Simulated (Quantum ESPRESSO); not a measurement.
# Germanium (Fd-3m): modes at Γ and the response to a field

Which modes does Germanium (Fd-3m) have at the zone centre?

Method: DFT LDA, scalar-relativistic, plane waves, PseudoDojo norm-conserving pseudopotentials, in Quantum ESPRESSO 7.5.

The experiments to compare with:

“Highly heterogeneous epitaxy of flexoelectric BaTiO3-δ membrane on Ge” (2022, pmc:9151678) quotes from earlier work for Ge, diamond (bulk Ge, quoted experimental value): lattice constant a (conventional cubic cell) 5.658 Å [literature experimental value quoted without reference in the paper's DFT methods].

“Acceptor defects in polycrystalline Ge layers evaluated using linear regression analysis” (2022, pmc:9440008) quotes from earlier work for Ge, diamond cubic (single-crystal Ge wafer used as reference): Raman mode (Ge-Ge optical phonon peak at zone centre) 300 cm⁻¹ [reference value quoted for a single-crystal Ge substrate; passage does not show it was …].

## (1) The starting structure

Symmetry: Fd-3m, No. 227, cubic system. Conventional cell: a = 5.658 Å, b = 5.658 Å, c = 5.658 Å, α = 90.00°, β = 90.00°, γ = 90.00°. Ge has 4 Ge at 2.45 Å nearest.

Coordinates:

```
CELL_PARAMETERS angstrom
-2.82891 0.00000 2.82891
0.00000 2.82891 2.82891
-2.82891 2.82891 0.00000
ATOMIC_POSITIONS crystal
Ge 0.50000 0.50000 0.50000
Ge 0.25000 0.25000 0.25000
```

## (2) A first look

A cheap run with smearing and empty bands tells whether the crystal has a gap, which decides between fixed occupations and smearing later on.

Contents of probe.in:

```
 &control
    calculation='scf',
    prefix='x',
    outdir='./tmp',
    pseudo_dir='./pseudo',
    tprnfor=.true.,
    tstress=.true.,
    verbosity='high',
 /
 &system
    ibrav=2,
    celldm(1)=10.69173026,
    nat=2,
    ntyp=1,
    ecutwfc=86.0,
    occupations='smearing',
    smearing='gaussian',
    degauss=0.01,
 /
 &electrons
    conv_thr=1.0d-07,
    mixing_beta=0.7,
    electron_maxstep=100,
 /
ATOMIC_SPECIES
 Ge     72.6300  Ge.upf
ATOMIC_POSITIONS crystal
 Ge     0.500000000   0.500000000   0.500000000
 Ge     0.250000000   0.250000000   0.250000000
K_POINTS automatic
 6 6 6 1 1 1
```

Started as:

```sh
$ OMP_NUM_THREADS=1 mpirun -n 4 pw.x -nk 4 -in probe.in > probe.out
```

Output:

```text
[banners, grids, parts of the stress and lines that vanish by symmetry left out]
Program PWSCF v.7.5
     bravais-lattice index     =            2
     lattice parameter (alat)  =      10.6917  a.u.
[...]
kinetic-energy cutoff     =      86.0000  Ry
     charge density cutoff     =     344.0000  Ry
     scf convergence threshold =      1.0E-07
[...]
Exchange-correlation= SLA  PW   NOGX NOGC
                           (   1   4   0   0   0   0   0)
[...]
48 Sym. Ops., with inversion, found (24 have fractional translation)
[...]
(     0          1          0      )
                  (     0          0          1      )
[...]
(  0.0000000  1.0000000  0.0000000 )
                  (  0.0000000  0.0000000  1.0000000 )
[...]
(     1          0         -1      )
[...]
(     0          1         -1      )       (  0.2500000 )
                  (     0          1          0      )       (  0.2500000 )
[...]
( -1.0000000  0.0000000  0.0000000 )       (  0.2500000 )
                  (  0.0000000  1.0000000  0.0000000 )       (  0.2500000 )
[...]
number of k points=    28  Gaussian smearing, width (Ry)=  0.0100
[...]
End of self-consistent calculation
[...]
the Fermi energy is     9.2194 ev
!    total energy              =    -356.94043629 Ry
[...]
convergence has been achieved in   5 iterations
[...]
atom    1 type  1   force =     0.00000000    0.00000000    0.00000000
     atom    2 type  1   force =     0.00000000    0.00000000    0.00000000
[...]
Total force =     0.000000     Total SCF correction =     0.000000
[...]
total   stress  (Ry/bohr**3)                   (kbar)     P=      -13.71
[...]
XML data file, charge density, pseudopotentials, collected wavefunctions

   JOB DONE.
```

It took 5.9 s on 4 MPI ranks of Arm Neoverse V2, shared host; 23 s of CPU time.

This step gave:

| Property | Result |
| --- | --- |
| volume per atom | 22.64 Å³ |
| pressure | -1.371 GPa |
| gap on the k-mesh | 0.2738 eV |

A gap of 0.27 eV on this mesh is too small to trust, so smearing is kept; the start stands at -1.4 GPa.

## (3) Relaxation

The relaxation runs at a cutoff a fifth above that of the response, since stress converges more slowly with the basis than frequencies do. Forces and stress are brought to rest with tight thresholds.

Contents of relax.in:

```
 &control
    calculation='vc-relax',
    prefix='x',
    outdir='./tmp',
    pseudo_dir='./pseudo',
    tprnfor=.true.,
    tstress=.true.,
    forc_conv_thr=2.0d-05,
    etot_conv_thr=1.0d-07,
    nstep=40,
 /
 &system
    ibrav=2,
    celldm(1)=10.69173026,
    nat=2,
    ntyp=1,
    ecutwfc=103,
    occupations='fixed',
    nbnd=16,
 /
 &electrons
    conv_thr=1.0d-11,
    mixing_beta=0.7,
    electron_maxstep=100,
 /
 &ions
 /
 &cell
    press_conv_thr=0.2,
 /
ATOMIC_SPECIES
 Ge     72.6300  Ge.upf
ATOMIC_POSITIONS crystal
 Ge     0.500000000   0.500000000   0.500000000
 Ge     0.250000000   0.250000000   0.250000000
K_POINTS automatic
 12 12 12 1 1 1
```

Started as:

```sh
$ OMP_NUM_THREADS=1 mpirun -n 4 pw.x -nk 4 -in relax.in > relax.out
```

Output:

```text
[banners, grids, parts of the stress and lines that vanish by symmetry left out]
[banner, memory and clock lines left out]
Program PWSCF v.7.5

[...]
kinetic-energy cutoff     =     103.0000  Ry
     charge density cutoff     =     412.0000  Ry
     scf convergence threshold =      1.0E-11
[...]
energy convergence thresh.=      1.0E-07
     force convergence thresh. =      2.0E-05
     press convergence thresh. =      2.0E-01
     Exchange-correlation= SLA  PW   NOGX NOGC
                           (   1   4   0   0   0   0   0)
[...]
48 Sym. Ops., with inversion, found (24 have fractional translation)
[...]
number of k points=   182
[...]
End of self-consistent calculation
[...]
highest occupied, lowest unoccupied level (ev):     9.1860    9.2948
!    total energy              =    -356.94053207 Ry
[...]
convergence has been achieved in   8 iterations
[...]
atom    1 type  1   force =     0.00000000    0.00000000    0.00000000
     atom    2 type  1   force =     0.00000000    0.00000000    0.00000000
     Total force =     0.000000     Total SCF correction =     0.000000
[...]
total   stress  (Ry/bohr**3)                   (kbar)     P=      -13.82
[...]
number of bfgs steps    =   0
[...]
CELL_PARAMETERS (alat= 10.69173026)
[...]
ATOMIC_POSITIONS (crystal)
Ge               0.5000000000        0.5000000000        0.5000000000
Ge               0.2500000000        0.2500000000        0.2500000000
[...]
New effective cutoffs (rho, wfc):  413.60  103.48
[...]
End of self-consistent calculation
[...]
highest occupied, lowest unoccupied level (ev):     9.2861    9.4170
!    total energy              =    -356.94069975 Ry
[...]
convergence has been achieved in   6 iterations
[...]
atom    1 type  1   force =    -0.00000000   -0.00000000    0.00000000
     atom    2 type  1   force =    -0.00000000    0.00000000   -0.00000000
     Total force =     0.000000     Total SCF correction =     0.000000
[...]
total   stress  (Ry/bohr**3)                   (kbar)     P=       -9.12
[...]
number of bfgs steps    =   1
[...]
CELL_PARAMETERS (alat= 10.69173026)
[...]
ATOMIC_POSITIONS (crystal)
Ge               0.5000000000        0.5000000000        0.5000000000
Ge               0.2500000000        0.2500000000        0.2500000000
[...]
New effective cutoffs (rho, wfc):  416.54  104.22
[...]
End of self-consistent calculation
[...]
highest occupied, lowest unoccupied level (ev):     9.4380    9.6027
!    total energy              =    -356.94081840 Ry
[...]
convergence has been achieved in   9 iterations
[...]
atom    1 type  1   force =    -0.00000000   -0.00000000    0.00000000
     atom    2 type  1   force =    -0.00000000   -0.00000000   -0.00000000
     Total force =     0.000000     Total SCF correction =     0.000000
[...]
total   stress  (Ry/bohr**3)                   (kbar)     P=       -1.71
[...]
number of bfgs steps    =   2
[...]
CELL_PARAMETERS (alat= 10.69173026)
[...]
ATOMIC_POSITIONS (crystal)
[...]
New effective cutoffs (rho, wfc):  417.22  104.39
[...]
End of self-consistent calculation
[...]
highest occupied, lowest unoccupied level (ev):     9.4731    9.6456
!    total energy              =    -356.94082256 Ry
[...]
convergence has been achieved in   6 iterations
[...]
atom    1 type  1   force =     0.00000000    0.00000000    0.00000000
     atom    2 type  1   force =    -0.00000000    0.00000000   -0.00000000
     Total force =     0.000000     Total SCF correction =     0.000000
[...]
total   stress  (Ry/bohr**3)                   (kbar)     P=        0.04
[...]
number of bfgs steps    =   3
[...]
small trust_radius: resetting bfgs history
[...]
CELL_PARAMETERS (alat= 10.69173026)
[...]
ATOMIC_POSITIONS (crystal)
[...]
New effective cutoffs (rho, wfc):  417.21  104.39
[...]
End of self-consistent calculation
[...]
highest occupied, lowest unoccupied level (ev):     9.4728    9.6452
!    total energy              =    -356.94082256 Ry
[...]
convergence has been achieved in   3 iterations
[...]
atom    1 type  1   force =     0.00000000   -0.00000000    0.00000000
     atom    2 type  1   force =    -0.00000000    0.00000000   -0.00000000
     Total force =     0.000000     Total SCF correction =     0.000000
[...]
total   stress  (Ry/bohr**3)                   (kbar)     P=        0.03
[...]
bfgs converged in   5 scf cycles and   4 bfgs steps
[...]
End of BFGS Geometry Optimization
     Final enthalpy           =    -356.9408225573 Ry
     File ./tmp/x.bfgs deleted, as requested
[...]
CELL_PARAMETERS (alat= 10.69173026)
[...]
ATOMIC_POSITIONS (crystal)
Ge               0.5000000000        0.5000000000        0.5000000000
Ge               0.2500000000        0.2500000000        0.2500000000
[...]
Final scf calculation at the relaxed structure.
[...]
kinetic-energy cutoff     =     103.0000  Ry
     charge density cutoff     =     412.0000  Ry
     scf convergence threshold =      1.0E-13
[...]
press convergence thresh. =      2.0E-01
     Exchange-correlation= SLA  PW   NOGX NOGC
                           (   1   4   0   0   0   0   0)
[...]
48 Sym. Ops., with inversion, found (24 have fractional translation)
[...]
number of k points=   182
[...]
c_bands:  1 eigenvalues not converged
     c_bands:  1 eigenvalues not converged
     c_bands:  1 eigenvalues not converged
     c_bands:  1 eigenvalues not converged
[...]
End of self-consistent calculation
[...]
highest occupied, lowest unoccupied level (ev):     9.4728    9.6452
!    total energy              =    -356.94082164 Ry
[...]
convergence has been achieved in  10 iterations
[...]
atom    1 type  1   force =    -0.00000000   -0.00000000    0.00000000
     atom    2 type  1   force =    -0.00000000   -0.00000000   -0.00000000
     Total force =     0.000000     Total SCF correction =     0.000000
[...]
total   stress  (Ry/bohr**3)                   (kbar)     P=        0.03
[...]
XML data file, charge density, pseudopotentials, collected wavefunctions
```

Elapsed: 6.2 min, on 4 MPI ranks; 25 min of CPU time.

Relaxation path:

| step | energy less that of the first step (eV) | largest force (eV/Å) | pressure (GPa) | volume (Å³) |
| --- | --- | --- | --- | --- |
| 1 | 0.0000 | 0.0000 | -1.38 | 45.28 |
| 2 | -0.0023 | 0.0000 | -0.91 | 44.96 |
| 3 | -0.0039 | 0.0000 | -0.17 | 44.48 |
| 4 | -0.0040 | 0.0000 | 0.00 | 44.38 |
| 5 | -0.0040 | 0.0000 | 0.00 | 44.38 |
| 6 | -0.0039 | 0.0000 | 0.00 | 44.38 |

| conventional cell, symmetrised | before | after | change |
| --- | --- | --- | --- |
| a (Å) | 5.658 | 5.620 | -0.7 % |
| b (Å) | 5.658 | 5.620 | -0.7 % |
| c (Å) | 5.658 | 5.620 | -0.7 % |
| volume (Å³/atom) | 22.64 | 22.19 | -2.0 % |

The relaxed structure:

```
Ge
1.0
    -2.81003    0.00000    2.81003
     0.00000    2.81003    2.81003
    -2.81003    2.81003    0.00000
Ge
2
Cartesian
  -2.8100 2.8100 2.8100
  -1.4050 1.4050 1.4050
```

The last row of the table of steps is pw.x's closing run on a basis chosen anew for the final cell, so its energy can jump.

Read from the output:

- volume per atom: 22.19 Å³
- pressure: 0.003000 GPa
- gap on the k-mesh: 0.1724 eV

The volume changes by -2.0 % from the cell with which this run began.

## (4) Self-consistent run for the response

The response is built on this ground state, so it is converged far tighter than an energy would need. With a gap, occupations are fixed, which also allows the response to an electric field.

Contents of scf.in:

```
 &control
    calculation='scf',
    prefix='x',
    outdir='./tmp',
    pseudo_dir='./pseudo',
    tprnfor=.true.,
    tstress=.true.,
 /
 &system
    ibrav=2,
    celldm(1)=10.62039215,
    nat=2,
    ntyp=1,
    ecutwfc=86.0,
    occupations='fixed',
    nbnd=16,
 /
 &electrons
    conv_thr=1.0d-12,
    mixing_beta=0.7,
    electron_maxstep=100,
 /
ATOMIC_SPECIES
 Ge     72.6300  Ge.upf
ATOMIC_POSITIONS crystal
 Ge     0.500000000   0.500000000   0.500000000
 Ge     0.250000000   0.250000000   0.250000000
K_POINTS automatic
 8 8 8 1 1 1
```

Started as:

```sh
$ OMP_NUM_THREADS=1 mpirun -n 4 pw.x -nk 4 -in scf.in > scf.out
```

Output:

```text
[banners, grids, parts of the stress and lines that vanish by symmetry left out]
[banner, memory and clock lines left out]
Program PWSCF v.7.5

[...]
kinetic-energy cutoff     =      86.0000  Ry
     charge density cutoff     =     344.0000  Ry
     scf convergence threshold =      1.0E-12
[...]
Exchange-correlation= SLA  PW   NOGX NOGC
                           (   1   4   0   0   0   0   0)
[...]
48 Sym. Ops., with inversion, found (24 have fractional translation)
[...]
number of k points=    60
[...]
End of self-consistent calculation
[...]
highest occupied, lowest unoccupied level (ev):     9.4184    9.6637
!    total energy              =    -356.94078893 Ry
[...]
convergence has been achieved in   9 iterations
[...]
atom    1 type  1   force =     0.00000000    0.00000000    0.00000000
     atom    2 type  1   force =     0.00000000    0.00000000    0.00000000
     Total force =     0.000000     Total SCF correction =     0.000000
[...]
total   stress  (Ry/bohr**3)                   (kbar)     P=       -0.08
[...]
XML data file, charge density, pseudopotentials, collected wavefunctions
```

Wall time 16 s (4 MPI ranks); 64 s of CPU time.

This step gave:

```
pressure          : -0.008 GPa
gap on the k-mesh : 0.2453 eV
```

The cell stands at -0.008 GPa, close enough for phonons.

(Continued in part 2 of 4.)

[Host names and launcher messages were left out of these logs when they were recorded.]

[Logs are printed without paths, hosts, clocks, repeated set-up lines and the standing remarks that a program may print on its own settings, such as how far it seeks lower states.]

[Hosts, paths, dates, database ids (printed as entryN), source tags and the programs' standing remarks are cut or masked in the printed files.]
